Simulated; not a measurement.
# Calculated records

```cif
data_mgpb2wo6
_symmetry_space_group_name_H-M 'Fm-3m'
_symmetry_Int_Tables_number 225
_cell_length_a 8.0851
_cell_length_b 8.0851
_cell_length_c 8.0851
_cell_angle_alpha 90.000
_cell_angle_beta 90.000
_cell_angle_gamma 90.000
_cell_volume 528.52
loop_
_atom_site_label
_atom_site_type_symbol
_atom_site_symmetry_multiplicity
_atom_site_Wyckoff_symbol
_atom_site_fract_x
_atom_site_fract_y
_atom_site_fract_z
_atom_site_occupancy
Pb1 Pb 8 c 0.25000 0.75000 0.75000 1
W1 W 4 a 0.00000 0.00000 0.00000 1
Mg1 Mg 4 b 0.50000 0.00000 0.00000 1
O1 O 24 e 0.75831 0.00000 0.00000 1
_calc_subject 'MgWPb2O6: spectral function in the small cell's zone'
_calc_method 'DFT, r2SCAN, plane-wave PAW, default files, scalar-relativistic'
_calc_program 'unnamed code'
_calc_settings_of_one_run 'cutoff 500 eV, 6×6×6 k-mesh, Fermi-Dirac occupations, smearing width 0.02 eV, photon energies (21.2, 60, 1253.6, 1486.7, 5950) eV, gaussian fwhm 0.45 eV, lorentzian fwhm at zero 0.1 eV, lorentzian slope 0.05 eV per eV, sample temperature 300 K, light unpolarised, analyser angle 60 deg from the beam (unpolarised) or the polarisation (linear), emission gaussian fwhm 0.3 eV, DOS k mesh 8×8×8, DOS method tetrahedron, spectral half width 0.2 eV, supercell matrix ([0, 1, 1], [1, 0, 1], [1, 1, 0]), primitive lattice ([4.042574, 0.0, 0.0], [0.0, 4.042574, 0.0], [0.0, 0.0, 4.042574]) Å, paw'
_calc_cost '2 runs, 45 s in all on 2 threads of Arm Neoverse V1, shared host (the runs of this entry)'
_calc_notes 'At 1486.7 eV the valence spectrum has its highest listed peaks within 13 eV at 0.9 eV (O 2p), 4.2 eV (W 5d) and 7.0 eV (Pb 6s), and the deeper Pb 5d line at 16.1 eV is higher still (without the spin–orbit splitting that a measurement shows). Spin–orbit coupling is left out, which matters for the heavy atoms here. Semilocal Kohn–Sham gaps are too small.'
_calc_least_gap_of_the_main_run_on_its_meshes_and_path '2.75 eV'
_calc_valence_top_among_the_solved_points '0.00 eV, weight 0.98 at (0.00, 0.00, 0.50) of the small cell's zone'
_calc_conduction_bottom_among_the_solved_points '2.75 eV, weight 0.51 at (0.00, 0.00, 0.00) of the small cell's zone'
_calc_weight_of_the_stored_levels_near_the_edges_6_ev_each_way_at_most_held_by_levels_of_under_half_a_state '14 %, in 9.0 levels a point'
_calc_strongest_listed_peak_within_13_ev_of_the_zero_at_1486p7_ev '4.2 eV binding, mostly W 5d'
_calc_strongest_listed_peak_within_13_ev_of_the_zero_at_21p2_ev '0.9 eV binding, mostly O 2p'
_calc_w_5d_centre_of_the_filled_part '-6.37 eV (3.7 states an atom)'
```

[Logs are printed without paths, hosts, clocks, repeated set-up lines and the standing remarks that a program may print on its own settings, such as how far it seeks lower states.]

[Hosts, paths, dates, database ids (printed as entryN), source tags and the programs' standing remarks are cut or masked in the printed files.]

[Maps of the electrostatic potential energy from the program leave out the sawtooth potential of an applied field or a dipole correction, so their vacuum need not be flat; work functions include it.]
